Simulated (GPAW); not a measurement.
# Angle-resolved view of bilayer T-SnSe2, part 3 of 4

How far below the vacuum do the levels of bilayer T-SnSe2 lie, and where along the normal do they sit? Spin–orbit coupling is left out of the bands unless a step names it.

GPAW 26.7.0; DFT, PBEsol, PAW datasets of GPAW, plane waves, scalar-relativistic.

So far, gap on the k-mesh (eV): step 2 (the crystal that the slab is cut from) 0.653.

## Step 4: Bands by layer

The main run: bands along the zone's path, each state's share in the top and middle regions, the DOS and the planar potential.

run.py reads:

```python
import json
import numpy as np
from ase import Atoms
from ase.parallel import paropen
from gpaw import GPAW, PW, FermiDirac, Mixer, MixerDif, setup_paths

setup_paths.insert(0, '.')
atoms = Atoms(['Se', 'Sn', 'Se', 'Se', 'Sn', 'Se'],
              cell=[[3.811, 0.0, 0.0], [-1.9055, 3.300423, 0.0], [0.0, 0.0, 24.191728]],
              scaled_positions=[[0.333333, 0.666667, 0.692125], [0.0, -0.0, 0.626888], [0.666667, 0.333333, 0.561396], [0.333333, 0.666667, 0.438604], [-0.0, 0.0, 0.373112], [0.666667, 0.333333, 0.307875]],
              pbc=(True, True, True))
params = dict(mode=PW(420),
              xc='PBEsol',
              kpts={'size': (12, 12, 1), 'gamma': True},
              occupations=FermiDirac(0.02),
              nbands=-10,
              maxiter=200,
              txt='gs.txt',
              mixer=Mixer(0.05, 8, 80))
atoms.calc = calc = GPAW(**params)
atoms.get_potential_energy()
ef = calc.get_fermi_level()
nk, ns = len(calc.get_ibz_k_points()), calc.get_number_of_spins()
out = dict(free=atoms.get_potential_energy(force_consistent=True), ef=ef, nel=calc.get_number_of_electrons(), cell=atoms.cell[:], frac=atoms.get_scaled_positions(wrap=False),
           eig=[[calc.get_eigenvalues(k, s) for k in range(nk)] for s in range(ns)], forces=atoms.get_forces(apply_constraint=False))
out['v'] = calc.get_electrostatic_potential().mean(axis=(0, 1))
out['site_potential'] = calc.get_atomic_electrostatic_potentials()
dos = calc.dos(shift_fermi_level=False)
e = ef + np.arange(-30, 12, 0.05)
out['e'], out['dos'] = e - ef, dos.raw_dos(e, width=0.12)
kpts = [[0.333333, 0.333333, 0.0], [0.316667, 0.316667, 0.0], [0.3, 0.3, 0.0], [0.283333, 0.283333, 0.0], ..., [0.35, 0.3, 0.0]]  # list cut here
bands = calc.fixed_density(kpts=kpts, symmetry='off', txt='bands.txt', convergence={'bands': -2})
out['band_e'] = [[bands.get_eigenvalues(k, s) for k in range(len(kpts))] for s in range(ns)]
bands.write('bands.gpw', mode='all')
with paropen('out.json', 'w') as f:
    json.dump(out, f, default=lambda a: a.tolist())
```

Started as:

```sh
$ gpaw-setup -f PBEsol Se > setup.log
$ gpaw-setup -f PBEsol Sn > setup.log
$ OMP_NUM_THREADS=1 mpirun -n 4 gpaw python run.py > run.log
```

Numbers of over 12 decimals in the logs are rounded to 6 here.

The log of the run:

```text
__  _  _
 | _ |_)|_||  |
 |__||  | ||/\| - 26.7.0

units:  Angstrom and eV
cores:  4
OpenMP: True

Versions:

Paths:

Git-hashes:

OMP_NUM_THREADS: 1

Environment variables:
  GPAW_CPUPY:          False
  GPAW_DEBUG:          False
  GPAW_MPI_BACKEND:    cgpaw
  GPAW_MPI_OPTIONS:    None
  GPAW_NO_C_EXTENSION: False
  GPAW_NO_GPU_MPI:     False
  GPAW_TRACE:          False
  GPAW_USE_GPUS:       False

Input parameters:
  mode=PW(ecut=420.0),
  kpts=MonkhorstPack(size=(12, 12, 1), gamma=True),
  maxiter=200,
  mixer=Pulay(name='pulay', nmaxold=8, beta=0.05, weight=80, sigma=0.015, g_ss=None),
  nbands=-10,
  occupations=Occupations(name='fermi-dirac', width=0.02, fixmagmom=False),
  xc=XC(name='PBEsol')

Diagonalizing LCAO Hamiltonian
Converting LCAO to pw mode

         Se

       Sn
             Se

         Se

       Sn

             Se

Atoms  # Å, Bohr magnetons
|   | symbol |         x |        y |         z |    initial magnetic moments |
|---|--------|-----------|----------|-----------|-----------------------------|
| 0 |     Se | -0.000002 | 2.200283 | 16.743700 | ( 0.0000,  0.0000,  0.0000) |
| 1 |     Sn |  0.000000 | 0.000000 | 15.165504 | ( 0.0000,  0.0000,  0.0000) |
| 2 |     Se |  1.905502 | 1.100140 | 13.581139 | ( 0.0000,  0.0000,  0.0000) |
| 3 |     Se | -0.000002 | 2.200283 | 10.610589 | ( 0.0000,  0.0000,  0.0000) |
| 4 |     Sn |  0.000000 | 0.000000 |  9.026224 | ( 0.0000,  0.0000,  0.0000) |
| 5 |     Se |  1.905502 | 1.100140 |  7.448028 | ( 0.0000,  0.0000,  0.0000) |

Unit cell  # Å
| periodic |         x |        y |         z |   lengths |     angles |
|----------|-----------|----------|-----------|-----------|------------|
|      yes |  3.811000 | 0.000000 |  0.000000 |  3.811000 |  90.000000 |
|      yes | -1.905500 | 3.300423 |  0.000000 |  3.811000 |  90.000000 |
|      yes |  0.000000 | 0.000000 | 24.191728 | 24.191728 | 119.999999 |

Number of symmetries: 2
Symmetry operations  # r_c * U_cc + t_c -> r_c
|   | kind |            matrix            |
|---|------|------------------------------|
| 0 |  E   |  1, 0, 0,  0, 1, 0,  0, 0, 1 |
| 1 |  i   | -1, 0, 0,  0,-1, 0,  0, 0,-1 |

BZ-sampling:
  Number of BZ points: 144
  Number of IBZ points: 74

  Monkhorst-Pack size: [12, 12, 1]
  Monkhorst-Pack shift: [0.041667, 0.041667, 0.0]

K-points  # in reciprocal-cell coordinates
|     |                                coordinates |     weight |
|-----|--------------------------------------------|------------|
|   0 | ( -0.00000000,  -0.00000000,   0.00000000) | 0.00694444 |
|   1 | ( -0.00000000,   0.08333333,   0.00000000) | 0.01388889 |
|   2 | ( -0.00000000,   0.16666667,   0.00000000) | 0.01388889 |
|   3 | ( -0.00000000,   0.25000000,   0.00000000) | 0.01388889 |
|   4 | ( -0.00000000,   0.33333333,   0.00000000) | 0.01388889 |
|   5 | ( -0.00000000,   0.41666667,   0.00000000) | 0.01388889 |
|   6 | ( -0.00000000,   0.50000000,   0.00000000) | 0.00694444 |
|   7 | (  0.08333333,  -0.41666667,   0.00000000) | 0.01388889 |
|   8 | (  0.08333333,  -0.33333333,   0.00000000) | 0.01388889 |
|   9 | (  0.08333333,  -0.25000000,   0.00000000) | 0.01388889 |
| ... |                                            |            |
|  73 | (  0.50000000,   0.50000000,   0.00000000) | 0.00694444 |

Plane wave coefficients: 5995
Cutoff: 420.0 eV

Spin-components: 1 (collinear spins)
Bands:           36
Projectors:      32
Spin-degeneracy: 2
Datatype:        complex128

  Storage: CPU
  Wave functions: 253_058_688 bytes (63_264_672 per core)
  Projectors: 182_764_608 bytes (45_691_152 per core)

Parallelization:
  kpt:    4
  domain: 1
  band:   1

Density:
  Valence electrons: 52.0
  Components: 1
  Grid points: [ 20  20 120]
  Charge: 0.0  # |e|

Potential:
  Grid points: [ 20  20 120]

species:
  Se:
    name:    Selenium
    Z:       34.0
    valence: 6
    core:    28
    charge:  0.0  # [|e|]
    compensation charges:
      type: gauss
      rc: 0.27  # [Å]
      lmax: 2
    cutoffs:
      filter: 1.77  # [Å]
      core: 2.67  # [Å]
    projectors
    | kind |    occ | energy [eV] | rcut [Å] |
    |------|--------|-------------|----------|
    |   4s |  2.000 |     -17.281 |    0.847 |
    |   4p |  4.000 |      -6.511 |    1.005 |
    |    s |        |       9.930 |    0.847 |
    |    p |        |      20.700 |    1.005 |
    |    d |        |       0.000 |    0.847 |

    Using partial waves for Se as LCAO basis

  Sn:
    name:    Tin
    Z:       50.0
    valence: 14
    core:    36
    charge:  0.0  # [|e|]
    compensation charges:
      type: gauss
      rc: 0.38  # [Å]
      lmax: 2
    cutoffs:
      filter: 2.23  # [Å]
      core: 2.35  # [Å]
    projectors
    | kind |    occ | energy [eV] | rcut [Å] |
    |------|--------|-------------|----------|
    |   5s |  2.000 |     -10.584 |    1.201 |
    |   5p |  2.000 |      -3.711 |    1.270 |
    |   4d | 10.000 |     -25.798 |    1.185 |
    |    s |        |      16.628 |    1.201 |
    |    p |        |      23.501 |    1.270 |
    |    d |        |       1.413 |    1.185 |

    Using partial waves for Sn as LCAO basis

Reference energy: -600105.133111  # eV

eigensolver:
  PPCG
  Converge bands: occupied
  niter=2

density mixing:
  Pulay-Mixer
  Linear mixing parameters: 0.05
  Old densities: 8
  Fourier metric: weight=80, sigma=0.015

occupation numbers:
  Fermi-Dirac:
    width: 0.0200  # eV

poisson solver:
  ecut: 3360.0  # eV

xc functional:
  name: PBEsol with 2 nearest neighbor stencil

Initialization done in: 5.009 s

convergence criteria:
- Maximum [total energy] change in last 3 cyles: 0.0005 eV / valence electron
- Maximum integral of absolute [dens]ity change: 0.0001 electrons / valence electron
- Maximum integral of absolute [eigenst]ate change: 4e-08 eV^2 / valence electron
maximum number of iterations: 200

SCF iterations
|iter     |     time |      energy | eigst |  dens |
|---------|----------|-------------|-------|-------|
|iter:   1|       0s |  -26.558892 | +0.10 |       |
|iter:   2|       4s |  -26.489911 | -1.89 | -1.24 |
|iter:   3|       9s |  -26.218333 | -2.32 | -1.29 |
|iter:   4|      13s |  -26.215696 | -2.04 | -1.45 |
|iter:   5|      18s |  -26.131940 | -2.75 | -1.69 |
|iter:   6|      22s |  -26.133600 | -3.85 | -2.01 |
|iter:   7|      27s |  -26.130158c| -3.79 | -2.21 |
|iter:   8|      32s |  -26.128020c| -3.74 | -2.31 |
|iter:   9|      37s |  -26.128021c| -5.18 | -3.21 |
|iter:  10|      41s |  -26.128035c| -5.72 | -3.27 |
|iter:  11|      45s |  -26.128037c| -6.18 | -3.58 |
|iter:  12|      49s |  -26.128041c| -6.38 | -3.86 |
|iter:  13|      54s |  -26.128041c| -7.13 | -4.36c|
|iter:  14|      57s |  -26.128041c| -7.53c| -4.74c|

Converged in 14 steps
SCF loop duration: 61.544 s (4.396 s/step)
Energy contributions relative to reference atoms: (reference = -600105.133111)

Energy contributions:
  Kinetic:          44.231567
  Coulomb:         -40.946438
  Zero:             -0.251899
  External:          0.000000
  Xc:              -29.161271
  Entropy:          -0.000000
  Spinorbit:         0.000000
  ----------------------------
  Free energy:     -26.128041
  Extrapolated:    -26.128041

dipole moment: (-12.737602, -22.062175, 0.000387)  # |e|*Ang

Fermi level: -0.080
Eigenvalues  # (at kpt = [-0.000, -0.000, 0.000])
| band index |      eig [eV] | occ [0-2] |
|------------|---------------|-----------|
|          0 |       -21.509 |     2.000 |
|        ... |               |           |
|         18 |        -1.003 |     2.000 |
|         19 |        -1.003 |     2.000 |
|         20 |        -0.941 |     2.000 |
|         21 |        -0.941 |     2.000 |
|         22 |        -0.604 |     2.000 |
|         23 |        -0.604 |     2.000 |
|         24 |        -0.508 |     2.000 |
|         25 |        -0.508 |     2.000 |
|         26 |         0.906 |     0.000 |
|         27 |         1.714 |     0.000 |
|         28 |         2.547 |     0.000 |
|         29 |         2.626 |     0.000 |
|         30 |         4.048 |     0.000 |
|         31 |         4.048 |     0.000 |
|         32 |         4.202 |     0.000 |
|         33 |         4.202 |     0.000 |
|        ... |               |           |
|         35 |         5.309 |     0.000 |

Gap: 0.645 eV
Transition (v -> c):
  (s=0, k=22, n=25, [0.17, -0.17, 0.00]) -> (s=0, k=67, n=26, [0.50, -0.00, 0.00])
Direct/indirect transitions are different
Direct gap: 0.941 eV
Transition at: (s=0, k=6, n=25, [-0.00, 0.50, 0.00])

Forces  # eV/Ang
|        x |        y |        z |
|----------|----------|----------|
|  0.00000 | -0.00001 |  0.03488 |  # Se   0
| -0.00000 |  0.00000 | -0.01130 |  # Sn   1
| -0.00001 |  0.00001 | -0.02584 |  # Se   2
|  0.00001 | -0.00001 |  0.02584 |  # Se   3
|  0.00000 | -0.00000 |  0.01130 |  # Sn   4
| -0.00000 |  0.00001 | -0.03488 |  # Se   5

Force computation time: 0.453  # s
```

The job ended after 2.1 min (4 MPI ranks of Intel Xeon Platinum 8488C (Sapphire Rapids), shared host; 8.2 min of CPU time).

This step gave:

| Quantity | Value |
| --- | --- |
| free energy | -26.13 eV |
| Fermi energy | -0.08004 eV |
| gap on the k-mesh | 0.6447 eV |
| ionisation potential, upper face | 5.971 eV |
| upper vacuum level less the lowest empty level (Kohn–Sham affinity) | 5.326 eV |
| ionisation potential, lower face | 5.971 eV |

A(k,E), total over k along the path and E. Zero: valence-band maximum.

Values in eV⁻¹, 12 rows by 16 columns, each cell a mean:
```
0.8 1.0 1.2 1.7 2.7 2.9 3.0 2.9 2.1 1.7 1.7 1.7 1.7 1.7 0.7 0.7
0.1 0.2 0.2 0.2 0.4 1.3 1.8 1.8 1.0 0.4 0.3 0.4 0.4 0.2 0.1 0.1
1.0 1.2 1.6 1.7 1.7 1.6 1.2 1.5 1.7 1.3 0.4 0.2 0.1 0.2 0.8 1.0
0.9 0.7 0.4 0.2 0.2 0.4 1.1 0.7 0.3 0.7 1.6 1.5 1.3 1.6 1.2 0.9
0.4 0.5 0.7 0.9 1.3 2.4 3.4 2.7 2.0 1.8 1.4 1.3 1.4 0.6 0.4 0.4
2.6 2.4 2.2 3.0 3.6 4.4 4.8 5.1 3.7 2.1 2.4 2.7 2.8 3.1 2.9 2.7
0.9 1.2 2.3 1.9 2.8 2.4 1.1 1.5 2.9 3.3 2.7 2.2 1.9 1.1 0.8 0.9
1.4 2.1 1.9 2.7 1.7 0.2 0.1 0.2 0.8 1.6 1.3 1.7 2.0 2.8 2.4 1.4
4.0 3.1 2.2 1.0 0.2 0.1 0.1 0.1 0.1 0.7 1.6 1.0 0.6 0.8 2.4 3.9
0.3 0.4 0.2 0.2 0.2 0.3 0.4 0.4 0.2 0.2 0.3 1.0 1.4 1.2 0.7 0.3
0.1 0.2 0.4 1.4 1.6 1.5 1.4 1.4 1.6 1.6 0.8 0.2 0.2 0.2 0.1 0.1
1.5 1.6 1.4 0.4 0.1 0.1 0.1 0.1 0.1 0.2 1.0 1.6 1.6 1.6 1.5 1.5
```
Columns: k along the path (Å⁻¹) from 0 to 2.60; rows upwards: E (eV) from -7.37 to 4.68.

A(k,E), top over k along the path and E. Zero: valence-band maximum.

Ten even steps from '0' (0.02 eV⁻¹) to '9' (2.31 eV⁻¹), each cell a mean:
```
112223455457776311111111132111
000000002421111332222222200000
000000000022123100000000000000
000000000001210000000000000000
111122333322222332000000000011
112211000011111012210000002221
000000000000110000123221231000
000000000000000000000122100000
000001111234543332211111000000
322332235568996322333444432223
332222443364236742222222234333
112223322631113455421000000111
000122125200000222345554321000
012211352000000022112223444210
343344410000000001200000013343
764332000000000000121000001357
111100000000000000002222223211
000000000000000000000011110000
000000001222222210000000000000
000001332221112223310000000000
000133100000000000123200000000
333210000000000000000233333333
```
Columns: k along the path (Å⁻¹) from 0 to 2.60; rows upwards: E (eV) from -7.37 to 4.68.

A(k,E), middle over k along the path and E. Zero: valence-band maximum.

Ten even steps from '_' (0.02 eV⁻¹) to '@' (3.28 eV⁻¹), each cell a mean:
```
__..........::----::::--------::..................::..______
________________..--::______..::::....::::::::::::__________
____________________::::..::::..____________________________
______________________..::..________________________________
..........::::::::::::........::::..____________________....
............________....__....____..::..____________::::....
________________________..____________..::........::..______
__________________________________________........__________
__________......::::==++**++====----::::..........__________
--------------==******%%@@@@**--------==============--------
--::::::::--==--::::++==::--++**==::....::::::::::--==------
......::::----::::==--::::::----==++--....____________......
______..--::....==--..________::::::--======----::..________
__..::::....::--::______________::....::::::::----==--::..__
----::::::----::__________________::..____________..--------
**++==----::________________________..::..__________..--==**
........________________________________::::::::::::::::....
____________________________________________........________
__________________................__________________________
____________..::......................______________________
________....__________________________......________________
........__________________________________..................
```
Columns: k along the path (Å⁻¹) from 0 to 2.60; rows upwards: E (eV) from -7.37 to 4.68.

(Continued in part 4 of 4.)

[Logs are printed without paths, hosts, clocks, repeated set-up lines and the standing remarks that a program may print on its own settings, such as how far it seeks lower states.]

[Hosts, paths, dates, database ids (printed as entryN), source tags and the programs' standing remarks are cut or masked in the printed files.]

[Maps of the electrostatic potential energy from the unnamed code leave out the sawtooth potential of an applied field or a dipole correction, so their vacuum need not be flat; work functions include it.]
